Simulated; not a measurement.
# LaZn (Pm-3m): following an unstable mode

Which phase does LaZn (Pm-3m) fall into along its unstable mode, and how much energy does it gain?

Main program and level: unnamed code; DFT PBEsol, scalar-relativistic, plane waves, PAW; PAW set soft_1.

## (1) Set-up

Symmetry: Pm-3m, No. 221, cubic system. The conventional cell has a = 3.688 Å, b = 3.688 Å, c = 3.688 Å, α = 90.00°, β = 90.00°, γ = 90.00°. La has 8 Zn at 3.19 Å nearest. Nearest to Zn lie 8 La at 3.19 Å. Farther neighbours are not listed.

As a file:

```cif
data_structure
_symmetry_space_group_name_H-M 'P 1'
_symmetry_Int_Tables_number 1
_cell_length_a 3.6881
_cell_length_b 3.6881
_cell_length_c 3.6881
_cell_angle_alpha 90.000
_cell_angle_beta 90.000
_cell_angle_gamma 90.000
_cell_volume 50.17
loop_
_atom_site_label
_atom_site_type_symbol
_atom_site_fract_x
_atom_site_fract_y
_atom_site_fract_z
_atom_site_occupancy
La1 La 0.50000 0.50000 0.50000 1
Zn2 Zn 0.00000 0.00000 0.00000 1
```

## (2) Response at finite wavevector

The cell comes from relaxations at this level that are not shown. Stability and thermal properties need the whole zone. Linear response on a 4×4×4 q mesh gives force constants as far as a supercell of that size would.

The input, input.yaml:

```yaml
crystal:
  lattice:
    - [3.6880917547, 0.0, 0.0]
    - [0.0, 3.6880917547, 0.0]
    - [0.0, 0.0, 3.6880917547]
  atoms:
    - { symbol: La, position: [0.5, 0.5, 0.5] }
    - { symbol: Zn, position: [0.0, 0.0, 0.0] }
kpoints:
  mp_grid: { grid: [12, 12, 12] }
hamiltonian:
  xc: pbesol
  pseudopotentials: { kind: paw, paw: { folder: soft_1 }, xc_functional: pbe }
scf:
  occupations: { method: methfessel_paxton, width: 0.2 }
output:
  eigenvalues: true
phonons:
  method: dfpt
  qmesh: [4, 4, 4]
  temperatures: { t_max: 1000, t_step: 50 }
  qpath:
    path:
      - [[0.0, 0.0, 0.0], [0.0, 0.5, 0.0], [0.5, 0.5, 0.0], [0.0, 0.0, 0.0], [0.5, 0.5, 0.5], [0.0, 0.5, 0.0]]
      - [[0.5, 0.5, 0.5], [0.5, 0.5, 0.0]]
    npoints: 10
```

Run with:

```
$ dft run input.yaml --threads 4 --pin off --max-ram 10240MiB --backend cpu --events-out ev --progress --plain --runs-dir out
```

Numbers of over 12 decimals in the logs are rounded to 6 here.

The log of the run:

```text
Engine: dft, aarch64-unknown-linux-gnu
Pseudopotentials: kind: paw
Pseudopotential: La, paw, valence charge 11, recommended cutoff 420 eV (normal), soft_1/La.paw
Pseudopotential: Zn, paw, valence charge 12, recommended cutoff 420 eV (normal), soft_1/Zn.paw
Functional definition: PBEsol
  exchange = pbesol_x
  correlation = pbesol_c
Crystal: 2 atoms, lattice volume = 50.166 Å³
Basis set: ecut = 420 eV, 949 PW (Γ), exchange–correlation on 50×50×50 points (8 copies of the dense FFT grid, shifted against one another)
Bands: 16, of which v1, the nominal top of the filled ones, is band 12 counted from 1 (11 counted from 0)
Symmetry: 48 space group operations
k-points: 84 of 1728
Non-local potential: La, projectors of the file, l = 0: 3, l = 1: 2, l = 2: 2, l = 3: 3
Non-local potential: Zn, projectors of the file, l = 0: 2, l = 1: 2, l = 2: 3, l = 3: 1
PAW form: soft (Blöchl's): semilocal exchange-correlation on the pseudo side does not see the compensation charge
PAW frozen core: La, regenerated for the run's functional, and the local potential with it (the file was generated under x = pbe(κ = 0.804, μ = 0.219515), c = pbe(β = 0.066725))
PAW frozen core: Zn, regenerated for the run's functional, and the local potential with it (the file was generated under x = pbe(κ = 0.804, μ = 0.219515), c = pbe(β = 0.066725))
PAW one-centre angular grid: La, 590 points (default); XC on 64 Gauss nodes
PAW one-centre angular grid: Zn, 590 points (default); XC on 64 Gauss nodes
Initial density: superposition of atomic densities (chi_scale 0.1, normalization cell, long waves kept (reshape's long-wave potential 0.00 eV rms))
Initial wavefunctions: pseudopotential atomic-orbital guess
Functional: x = pbesol(κ = 0.804, μ = 0.123457), c = pbesol(β = 0.046)
SCF iter   1: F=—  HF=-9444.244704 eV  |F-HF|=—  |Δ(HF+E_count)|=         —  Δρ=1.17e-1  dr2=5.95e0  ethr=3.10e-3  ⟨swp⟩=4.7  Hψ=6545  notcnv=0
preconditioner: auto → none  [metal: Δε(μ)=0.046 eV  Ē_g=8.198 eV  σ=0.200 eV  W_gap=0.19  n_scr=6 (ndim 8)  ℏωp=24.0 eV  f_vac=0.000  D(μ)=2.09/eV (n_scr^D=18)  sad-step TF]
SCF iter   2: F=—  HF=-9443.277516 eV  |F-HF|=—  |Δ(HF+E_count)|=   9.67e-1  S|Δr|=    0.00e0  Δρ=3.62e-2  dr2=1.03e0  ethr=3.10e-3  ⟨swp⟩=2.2  Hψ=2995  notcnv=0
SCF iter   3: F=—  HF=-9442.947683 eV  |F-HF|=—  |Δ(HF+E_count)|=   3.30e-1  S|Δr|=    0.00e0  Δρ=1.16e-2  dr2=6.09e-2  ethr=3.10e-3  ⟨swp⟩=2.9  Hψ=3083  notcnv=0
SCF iter   4: F=—  HF=-9442.934412 eV  |F-HF|=—  |Δ(HF+E_count)|=   1.33e-2  S|Δr|=    0.00e0  Δρ=2.56e-3  dr2=2.29e-3  ethr=2.65e-4  ⟨swp⟩=2.0  Hψ=3025  notcnv=0
SCF iter   5: F=—  HF=-9442.936604 eV  |F-HF|=—  |Δ(HF+E_count)|=   2.19e-3  S|Δr|=    0.00e0  Δρ=2.50e-3  dr2=1.64e-3  ethr=9.98e-6  ⟨swp⟩=2.0  Hψ=2529  notcnv=0
SCF iter   6: F=—  HF=-9442.936954 eV  |F-HF|=—  |Δ(HF+E_count)|=   3.50e-4  S|Δr|=    0.00e0  Δρ=1.50e-3  dr2=7.07e-4  ethr=7.12e-6  ⟨swp⟩=1.4  Hψ=1416  notcnv=0
SCF iter   7: F=—  HF=-9442.936831 eV  |F-HF|=—  |Δ(HF+E_count)|=   1.23e-4  S|Δr|=    0.00e0  Δρ=5.32e-4  dr2=9.40e-5  ethr=3.07e-6  ⟨swp⟩=2.5  Hψ=1922  notcnv=0
SCF iter   8: F=—  HF=-9442.936808 eV  |F-HF|=—  |Δ(HF+E_count)|=   2.29e-5  S|Δr|=    0.00e0  Δρ=7.25e-6  dr2=2.05e-8  ethr=4.09e-7  ⟨swp⟩=2.0  Hψ=1954  notcnv=0
SCF iter   9: F=—  HF=-9442.936809 eV  |F-HF|=—  |Δ(HF+E_count)|=   8.49e-7  S|Δr|=    0.00e0  Δρ=3.12e-6  dr2=2.04e-9  ethr=8.91e-11  ⟨swp⟩=2.5  Hψ=2418  notcnv=0
SCF iter  10: F=—  HF=-9442.936809 eV  |F-HF|=—  |Δ(HF+E_count)|=  1.11e-10  S|Δr|=    0.00e0  Δρ=4.01e-7  dr2=2.52e-11  ethr=8.86e-12  ⟨swp⟩=2.0  Hψ=1768  notcnv=0
SCF iter  11: F=-9442.936809 eV  HF=-9442.936809 eV  |F-HF|=5.46e-12  |Δ(HF+E_count)|=  7.28e-12  S|Δr|=    0.00e0  Δρ=3.91e-8  dr2=2.34e-13  ethr=1.00e-12  ⟨swp⟩=6.4  Hψ=7033  notcnv=0
SCF 1 converged in 11 iterations: F = -9442.936809 eV  dr2 = 2.34e-13
  greatest PAW one-centre occupation: 0.983 electrons in one spin orbital (limit 2), on the Zn atom at site 1 (counted from 0), in its partial waves of l = 2
phonons: the bands overlap, so this run is a metal and interpolates without the dipole-dipole term. If the crystal is really an insulator or semiconductor, its LO-TO splitting is missing
NSCF: frozen V_eff on 84 k-points
NSCF: frozen V_eff on 196 k-points
DFPT response loops at q = (0, 0, 0) (fractional): preconditioner auto → Kerker (q_TF=auto, 2.396 Å⁻¹) (partly filled bands, converged f_vac=0.000); β = 1.00, the filter's whole step (`scf.mixing.beta` (0.50) is not read by the response loops under this deck's `scf.mixing.preconditioner`; to damp them name `kerker` or `kerker_dos`, under which they read `scf.mixing.beta`, and type it under 1.00, their step now; both keys bind the ground state too); Broyden in place of MSR1
NSCF: frozen V_eff on 1176 k-points
DFPT response loops at q = (0, 0, 0.25) (fractional): mixed as the last ones told, above
NSCF: frozen V_eff on 686 k-points
DFPT response loops at q = (0, 0, -0.5) (fractional): mixed as the last ones told, above
NSCF: frozen V_eff on 2016 k-points
DFPT response loops at q = (0, 0.25, 0.25) (fractional): mixed as the last ones told, above
NSCF: frozen V_eff on 1176 k-points
DFPT response loops at q = (0, 0.25, -0.5) (fractional): mixed as the last ones told, above
NSCF: frozen V_eff on 686 k-points
DFPT response loops at q = (0, -0.5, -0.5) (fractional): mixed as the last ones told, above
NSCF: frozen V_eff on 1872 k-points
DFPT response loops at q = (0.25, 0.25, 0.25) (fractional): mixed as the last ones told, above
NSCF: frozen V_eff on 2016 k-points
DFPT response loops at q = (0.25, 0.25, -0.5) (fractional): mixed as the last ones told, above
NSCF: frozen V_eff on 1176 k-points
DFPT response loops at q = (0.25, -0.5, -0.5) (fractional): mixed as the last ones told, above
NSCF: frozen V_eff on 392 k-points
DFPT response loops at q = (-0.5, -0.5, -0.5) (fractional): mixed as the last ones told, above
SCF converged after 11 iterations
Stability not checked: this state was not tested for a lower state beside it, because cold or Methfessel-Paxton smearing, or corrected tetrahedra, fill the levels in a way that the test cannot read (fill_not_monotonic; see scf.lower_state_search)
Free energy (F): -9442.936809 eV
Harris-Foulkes:  -9442.936809 eV  (|F-HF|=5.46e-12)
Internal energy: -9442.940857 eV  (E = F + TS)
E sigma→0 (E₀):  -9442.937821 eV
Entropy (-TS):   0.004048 eV (2.024 meV/atom)
Fermi energy:    11.215859 eV
--- Per-component energies (eV) ---
  E_band       = 14.431294
  E_kinetic    = 334.527757
  E_local      = -2254.150881  (includes V_loc(G=0)·N_el)
  E_nonlocal   = 905.590165
  E_hartree    = 857.089624
  E_xc         = -220.093595
  E_vxc        = -196.652443  (∫ρ·V_xc dr)
  E_paw        = -7185.758326  (= ΣΔE_a)
  E_vpaw       = -489.062270  (= ΣTr[D̂ρ^β])
  E_aug_tail   = -0.000259  (compensation charges beyond the density's cutoff)
  E_ewald      = -1881.111734
  E_core_change = 0.966392  (= ΣΔE_core)
  E_smearing   = 0.004048  (= −TS)
  E_closure    = -0.000000  (closes the sum)
  Σ components = -9442.936809   (vs F -9442.936809, Δ=0.00e0)
--- Band table (eV; the first three rows and the last of 84) ---
  k-point 0: bands = [... 8 lower, 4.2985, 5.0435, 10.7666, 10.7666, 13.0162, 13.0162, 13.0162, 13.1649]
  k-point 1: bands = [... 8 lower, 4.2993, 5.1657, 10.7934, 10.8391, 12.9454, 13.0049, 13.0049, 13.1504]
  k-point 2: bands = [... 8 lower, 4.3017, 5.5099, 10.8702, 10.9457, 12.7758, 12.9594, 12.9594, 13.1074]
  k-point 83: bands = [... 8 lower, 4.4278, 8.9708, 8.9708, 8.9708, 9.6211, 13.2033, 13.2033, 13.2033]
--- Phonons (Γ-DFPT): 2 representative perturbations + reference (Σ response iterations 6) ---
  ASR residual: 9.731e-5 → 0.000e0 eV/Å²; symmetrization residual: 6.749e-6 eV/Å²
  ASR residual per site (eV/Å²): 2.33e-5 9.73e-5
  Γ frequencies (cm⁻¹): 0.00 0.00 0.00 120.94 120.94 120.94
--- Phonons (arbitrary-q DFPT): 10 irreducible q on the 4×4×4 mesh ---
  q = [0.0000, 0.0000, 0.0000] (star 1, of the zone-centre solve; hermiticity 5.64e-6, symmetrization 2.37e-12): -0.00 -0.00 0.00 120.94 120.94 120.94
  q = [0.0000, 0.0000, 0.2500] (star 6, 4 solved perturbations in 1848 linear systems a pass and spin channel, the states on 588 of 1728 k-point pairs; hermiticity 2.12e-6, symmetrization 3.35e-13): 52.00 52.00 64.65 119.55 119.55 122.51
  q = [0.0000, 0.0000, -0.5000] (star 3, 4 solved perturbations in 1078 linear systems a pass and spin channel, the states on 343 of 1728 k-point pairs; hermiticity 1.60e-13, symmetrization 4.55e-13): 82.59 82.59 89.90 108.28 108.28 108.73
  q = [0.0000, 0.2500, 0.2500] (star 12, 4 solved perturbations in 3108 linear systems a pass and spin channel, the states on 1008 of 1728 k-point pairs; hermiticity 1.55e-6, symmetrization 6.81e-13): 34.09 58.47 94.87 105.01 114.65 123.45
  q = [0.0000, 0.2500, -0.5000] (star 12, 6 solved perturbations on 588 of 1728 k-point pairs; hermiticity 2.36e-6, symmetrization 1.62e-13): 50.80 66.00 71.90 108.30 121.05 123.04
  q = [0.0000, -0.5000, -0.5000] (star 3, 4 solved perturbations in 1078 linear systems a pass and spin channel, the states on 343 of 1728 k-point pairs; hermiticity 2.45e-6, symmetrization 5.72e-13): -12.65 -12.65 64.04 106.19 133.63 133.63
  q = [0.2500, 0.2500, 0.2500] (star 8, 2 solved perturbations on 936 of 1728 k-point pairs; hermiticity 1.42e-6, symmetrization 1.08e-12): 63.85 63.85 71.89 114.77 120.37 120.37
  q = [0.2500, 0.2500, -0.5000] (star 12, 4 solved perturbations in 3108 linear systems a pass and spin channel, the states on 1008 of 1728 k-point pairs; hermiticity 1.72e-6, symmetrization 3.49e-13): 44.21 70.77 98.99 100.78 120.74 129.10
  q = [0.2500, -0.5000, -0.5000] (star 6, 4 solved perturbations in 1848 linear systems a pass and spin channel, the states on 588 of 1728 k-point pairs; hermiticity 1.49e-6, symmetrization 8.66e-13): 56.95 56.95 89.59 107.87 135.35 135.35
  q = [-0.5000, -0.5000, -0.5000] (star 1, 2 solved perturbations on 196 of 1728 k-point pairs; hermiticity 2.46e-13, symmetrization 4.88e-13): 102.53 102.53 102.53 120.21 120.21 120.21
  sum rule: each row above includes the acoustic sum rule's correction from the zone centre's row sums; it moved no ω² by more than (0.64 cm⁻¹)²
  mesh force constants: q→R imaginary residual 2.87e-18; ASR residual 9.731e-5 → 0.000e0 eV/Å²; symmetrization residual 4.441e-15 eV/Å²
  interpolated dispersion: 62 rows × 6 modes
  density of states and harmonic sums: on the 20×20×20 q-mesh, interpolated from the force constants of a 4×4×4 supercell (no non-analytic term)
  largest difference from the sums on the solved wave vectors: F 4.29e-2 eV, S 5.45e-5 and C_V 1.17e-5 eV/K
  zero-point energy: 0.033857 eV/cell   skipped modes (ω ≤ 0): 9, of them read as no rigid motion or as one in doubt: 6 (5.250e-3 modes/cell left out, lowest -12.65 cm⁻¹)   left out of the sums: 9.37e-4 of the cell's modes: C_V's classical limit lies that fraction below 3 k_B per atom; for a crystal, a wire or a layer, F and S can be off by more, and a phonons.interpolated_qmesh denser along its periods is the remedy for the sampling
```

Elapsed: 7.9 min, on 4 threads of Arm Neoverse V1, shared host; peak memory 2.5 GiB; 31 min of CPU time.

Numbers from this step:

* volume per atom: 25.08 Å³
* gap on the k-mesh: 0 eV
* sum-rule residual before enforcement: 9.73e-5 eV/Å²
* lowest frequency on the path: -12.65 cm⁻¹
* point group: m-3m
* highest frequency on the path or at a solved wavevector: 135.7 cm⁻¹
* highest optical mode at the zone centre (no LO-TO term): 120.9 cm⁻¹
* lowest optical zone-centre mode: 120.9 cm⁻¹
* lowest mode on the q mesh (acoustic modes at Γ apart): -12.65 cm⁻¹

Frequencies (cm⁻¹) solved at each irreducible wavevector; negative means imaginary. Frequencies by wavevector, by row:

| q in reciprocal lattice units | star | mode 1 | mode 2 | mode 3 | mode 4 | mode 5 | mode 6 |
| --- | --- | --- | --- | --- | --- | --- | --- |
| 0 0 0 | 1 | 0 | 0 | 0 | 120.9 | 120.9 | 120.9 |
| 0 0 0.25 | 6 | 52 | 52 | 64.7 | 119.5 | 119.5 | 122.5 |
| 0 0 -0.5 | 3 | 82.6 | 82.6 | 89.9 | 108.3 | 108.3 | 108.7 |
| 0 0.25 0.25 | 12 | 34.1 | 58.5 | 94.9 | 105 | 114.7 | 123.5 |
| 0 0.25 -0.5 | 12 | 50.8 | 66 | 71.9 | 108.3 | 121 | 123 |
| 0 -0.5 -0.5 | 3 | -12.7 | -12.7 | 64 | 106.2 | 133.6 | 133.6 |
| 0.25 0.25 0.25 | 8 | 63.9 | 63.9 | 71.9 | 114.8 | 120.4 | 120.4 |
| 0.25 0.25 -0.5 | 12 | 44.2 | 70.8 | 99 | 100.8 | 120.7 | 129.1 |
| 0.25 -0.5 -0.5 | 6 | 57 | 57 | 89.6 | 107.9 | 135.3 | 135.3 |
| -0.5 -0.5 -0.5 | 1 | 102.5 | 102.5 | 102.5 | 120.2 | 120.2 | 120.2 |

Interpolated from a 4×4×4 q mesh. The phonon branches at the labelled points (cm⁻¹):

| point | branch 1 | branch 2 | branch 3 | branch 4 | branch 5 | branch 6 |
| --- | --- | --- | --- | --- | --- | --- |
| Γ | 0 | 0 | 0 | 121 | 121 | 121 |
| halfway | 52 | 52 | 65 | 120 | 120 | 122 |
| X | 83 | 83 | 90 | 108 | 108 | 109 |
| halfway | 51 | 66 | 72 | 108 | 121 | 123 |
| M | -13 | -13 | 64 | 106 | 134 | 134 |
| halfway | 34 | 58 | 95 | 105 | 115 | 123 |
| Γ | 0 | 0 | 0 | 121 | 121 | 121 |
| halfway | 64 | 64 | 72 | 115 | 120 | 120 |
| R | 102 | 102 | 102 | 120 | 120 | 120 |
| halfway | 44 | 71 | 99 | 101 | 121 | 129 |
| X | 83 | 83 | 90 | 108 | 108 | 109 |
| jump to R | 102 | 102 | 102 | 120 | 120 | 120 |
| halfway | 57 | 57 | 90 | 108 | 135 | 135 |
| M | -13 | -13 | 64 | 106 | 134 | 134 |

The phonon branches as a text plot (rows in cm⁻¹):

```
    133 |            *****                  *    ***       ******
    126 |           **   *****             * *  ******
    120 |******    *      *   *******************   * *   *
    114 |     *   **       ****      ** *        *   ***
    108 |      ************  *         *          *    *** ******
    102 |                                    **********   * *
     96 |                    *                  *    *    *
     89 |      ***                          **        * **   *
     83 |      ****        ** *        *   *     *    ****
     77 |     *   **                 **           *  *  *  *
     71 |    **   * *                   *** *      **  *    * **
     65 |   *        ********  *        *         *             *
     58 |    *     *         *      *    ***          *      *
     52 |   *       *         *        *           *
     46 |  *             *      *                   **
     40 |           **         *     **
     34 |  *               ****                               *
     27 | *          **   *    **  **
     21 | *             *       **                             *
     15 |*            *  *       * *
      9 |*
      3 |                         *
     -3 |               *                                       *
    -10 |              *
         Γ      X      M          Γ            R        X|R     M
```

Symmetry leaves 10 wavevectors to solve. The lowest mode among them, the acoustic zeros apart, lies at q = (0, -0.5, -0.5) and is imaginary, 12.7i cm⁻¹, so the energy falls along it.

## (3) The mode frozen in, largest atomic shift 0 Å

The mode followed lies at q = (0, -0.5, -0.5) with frequency 12.7i cm⁻¹ and is 2-fold degenerate, the softest among the wavevectors solved. At small amplitude the distorted cell has space group no. 51 by a symmetry search on the positions. The undistorted cell that holds it gives the zero of energy on the same k mesh.

System of this step: LaZn. It takes space group Pm-3m (No. 221, cubic). Conventional cell: a = 3.688 Å, b = 3.688 Å, c = 3.688 Å, α = 90.00°, β = 90.00°, γ = 90.00°. Nearest to La lie 8 Zn at 3.19 Å. Zn has 8 La at 3.19 Å nearest. Farther neighbours are not listed.

input.yaml, the sections that differ from step 2:

```yaml
crystal:
  lattice:
    - [-3.6880917547, 0.0, 0.0]
    - [0.0, -3.6880917547, -3.6880917547]
    - [0.0, -3.6880917547, 3.6880917547]
  atoms:
    - { symbol: La, position: [0.5, 0.0, 0.5] }
    - { symbol: La, position: [0.5, 0.5, 0.0] }
    - { symbol: Zn, position: [1.0, 0.0, 0.0] }
    - { symbol: Zn, position: [1.0, 0.5, 0.5] }
kpoints:
  mp_grid: { grid: [12, 8, 8] }
output:
  forces: true
  stress: true
  eigenvalues: true
# hamiltonian, scf: as in step 2
# phonons: removed
```

The log of the run:

```text
[...]
Crystal: 4 atoms, lattice volume = 100.331 Å³
Basis set: ecut = 420 eV, 1941 PW (Γ), exchange–correlation on 50×72×72 points (8 copies of the dense FFT grid, shifted against one another)
Bands: 28, of which v1, the nominal top of the filled ones, is band 23 counted from 1 (22 counted from 0)
Symmetry: 32 space group operations
[...]
k-points: 105 of 768
[...]
k-point 0: bands = [... 19 lower, 6.8728, 10.7644, 10.7648, 11.5894, 11.7696, 11.7696, 12.9778, 13.0182, ... 1 higher]
  k-point 1: bands = [... 19 lower, 6.9420, 10.8076, 10.8391, 11.0242, 11.7875, 12.1982, 12.9212, 12.9567, ... 1 higher]
  k-point 2: bands = [... 19 lower, 7.0864, 10.4176, 10.9007, 11.0480, 11.8208, 12.4785, 12.5713, 12.9011, ... 1 higher]
  k-point 104: bands = [... 19 lower, 6.8720, 11.5911, 11.5911, 11.7698, 11.7698, 11.7721, 11.7721, 12.9776, ... 1 higher]
[key lines of the parts left out:]
SCF converged after 10 iterations
Free energy (F): -18885.869785 eV
Fermi energy:    11.200221 eV
P = ⅓ Tr σ = 0.0478 GPa (0.478 kbar)
```

It took 7.3 s on 4 threads; peak memory 0.56 GiB.

Numbers from this step:

```
pressure                         : 0.04778 GPa
energy from the undistorted cell : 0 meV/atom
```

The run ends at a pressure of 0.05 GPa.

## (4) The mode frozen in, largest atomic shift 0.08 Å

The atoms are moved along the unstable eigenvector, the largest shift by 0.08 Å, with the cell fixed.

input.yaml, the sections that differ from step 3:

```yaml
crystal:
  lattice:
    - [-3.6880917547, 0.0, 0.0]
    - [0.0, -3.6880917547, -3.6880917547]
    - [0.0, -3.6880917547, 3.6880917547]
  atoms:
    - { symbol: La, position: [0.5, -0.0096415455, 0.5] }
    - { symbol: La, position: [0.5, 0.5096415455, 0.0] }
    - { symbol: Zn, position: [1.0, 0.0153381603, 0.0] }
    - { symbol: Zn, position: [1.0, 0.4846618397, 0.5] }
# kpoints, hamiltonian, scf, output: as in step 3
```

The log of the run:

```text
[...]
Crystal: 4 atoms, lattice volume = 100.331 Å³
Basis set: ecut = 420 eV, 1941 PW (Γ), exchange–correlation on 50×72×72 points (8 copies of the dense FFT grid, shifted against one another)
Bands: 28, of which v1, the nominal top of the filled ones, is band 23 counted from 1 (22 counted from 0)
Symmetry: 8 space group operations
[...]
k-points: 175 of 768
[...]
k-point 0: bands = [... 19 lower, 6.8830, 10.7331, 10.7576, 11.5846, 11.7727, 11.7963, 12.9766, 13.0161, ... 1 higher]
  k-point 1: bands = [... 19 lower, 6.9509, 10.7724, 10.8014, 11.0797, 11.7909, 12.2027, 12.9162, 12.9556, ... 1 higher]
  k-point 2: bands = [... 19 lower, 7.0906, 10.4018, 10.8967, 11.0666, 11.8256, 12.4785, 12.5604, 12.9005, ... 1 higher]
  k-point 174: bands = [... 19 lower, 6.8731, 11.4802, 11.4802, 11.7613, 11.7613, 11.8833, 11.8833, 12.9780, ... 1 higher]
[key lines of the parts left out:]
SCF converged after 10 iterations
Free energy (F): -18885.870268 eV
Fermi energy:    11.198156 eV
P = ⅓ Tr σ = -0.0230 GPa (-0.230 kbar)
```

Elapsed: 12 s, on 4 threads; peak memory 0.67 GiB.

Numbers from this step:

```
pressure                         : -0.02299 GPa
energy from the undistorted cell : -0.09 meV/atom
```

The energy, extrapolated to zero smearing, is -0.09 meV/atom against the undistorted cell.

The run ends at a pressure of -0.02 GPa, with forces up to 0.0061 eV/Å.

[end of part 1 of 3]

[Logs are printed without paths, hosts, clocks, repeated set-up lines and the standing remarks that a program may print on its own settings, such as how far it seeks lower states.]

[Hosts, paths, dates, database ids (printed as entryN), source tags and the programs' standing remarks are cut or masked in the printed files.]
